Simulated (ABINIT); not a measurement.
A series of runs on SnS2 (Berndtite-2T).

The database entry behind the starting cell differs from later determinations by our own check (c about 0.5 % short), so it need not match the best structure at ambient conditions.

It takes space group P-3m1 (No. 164, trigonal). The conventional cell has a = 3.639 Å, b = 3.639 Å, c = 5.868 Å, α = 90.00°, β = 90.00°, γ = 120.00°. Sn has 6 S at 2.56 Å nearest. S has 3 Sn at 2.56 Å nearest. Farther neighbours and most contacts between anions are not listed.

```xyz
3
Lattice="3.6390 0.0000 0.0000 -1.8195 3.1515 0.0000 0.0000 0.0000 5.8680" Properties=species:S:1:pos:R:3 pbc="T T T"
Sn    0.0000    0.0000    0.0000
S     0.0000    2.1010    1.4670
S     1.8195    1.0505    4.4010
```

The cell and positions come from the Crystallography Open Database and are kept as given unless a step says otherwise.

One G0W0 run on PBE (3×3×2 mesh, 160 bands, screening to 130.6 eV, Godby-Needs plasmon pole) corrected all points of the mesh. The rows give the highest filled level at some of them and its correction, each set counted from its own valence top. Program: ABINIT 10.8.3.

| k point | PBE level (eV) | correction (eV) |
| --- | --- | --- |
| (0.333, 0.333, 0.000) | -1.432 | -0.095 |
| (0.333, 0.333, 0.500) | -0.3627 | -0.005 |
| (0.000, 0.000, 0.500) | -0.2465 | 0.032 |
| Γ | 0 | 0.000 |

Question: Fit the values against the PBE level by a straight line and predict the withheld point, (0.333, 0.000, 0.500) (PBE level = -0.5407). How good is the prediction?

Least squares: the means are x = -0.5104 and y = -0.017 eV; Σ(x − x̄)(y − ȳ) = 0.09475 and Σ(x − x̄)² = 1.202, so the slope is 0.07882.

correction: 0.023 +0.0788 x eV, with an r.m.s. residual of 0.018 eV. It predicts -0.019 eV; the run gave -0.003 eV, a miss of +0.016 eV, 13 % of the range of the series. The form holds roughly.

A rigid shift has slope zero. Here the highest filled band is stretched by 7.9 %, and over these points the correction spans 0.13 eV.

Limits: not at the basis limit; no spin-orbit coupling; coarse k mesh.

Measured cost of this study's runs, whether or not they are used above (ABINIT, PBE, SnS2, 3 atoms, cutoff 38 Ha), all on 4 MPI ranks of Arm Neoverse V1, shared host:

| run | k-mesh | bands | screening cutoff | frequencies | wall time |
| --- | --- | --- | --- | --- | --- |
| SCF | 6×6×4 | – | – | – | 31 s |
| states at fixed density | 3×3×2 | 176 | – | – | 72 s |
| screening | 3×3×2 | 160 | 4.8 Ha | plasmon pole | 37 s |
| G0W0 self-energy | 3×3×2 | 160 | 4.8 Ha | plasmon pole | 71 s |

Each time is that of one step. Some steps read the files of earlier runs, which need not all be listed here.

[Paths, hosts, dates, memory and timing lines, banners, echoed tables and standing remarks are left out of the program output.]

[Logs are printed without paths, hosts, clocks, repeated set-up lines and the standing remarks that a program may print on its own settings, such as how far it seeks lower states.]

[Runs of the session that timed out or met a known fault of the program may be left out.]

[Hosts, paths, dates, database ids (printed as entryN), source tags and the programs' standing remarks are cut or masked in the printed files.]

[G0W0 gaps are taken among the corrected bands and points alone; a level outside them can change the order at an edge.]

[Where the unnamed code stands beside ABINIT at settings called matched, ABINIT's density can come from a denser mesh and the files from another edition; pairs whose starting gaps differed by over 0.03 eV were left out, so agreement reads better than it is.]
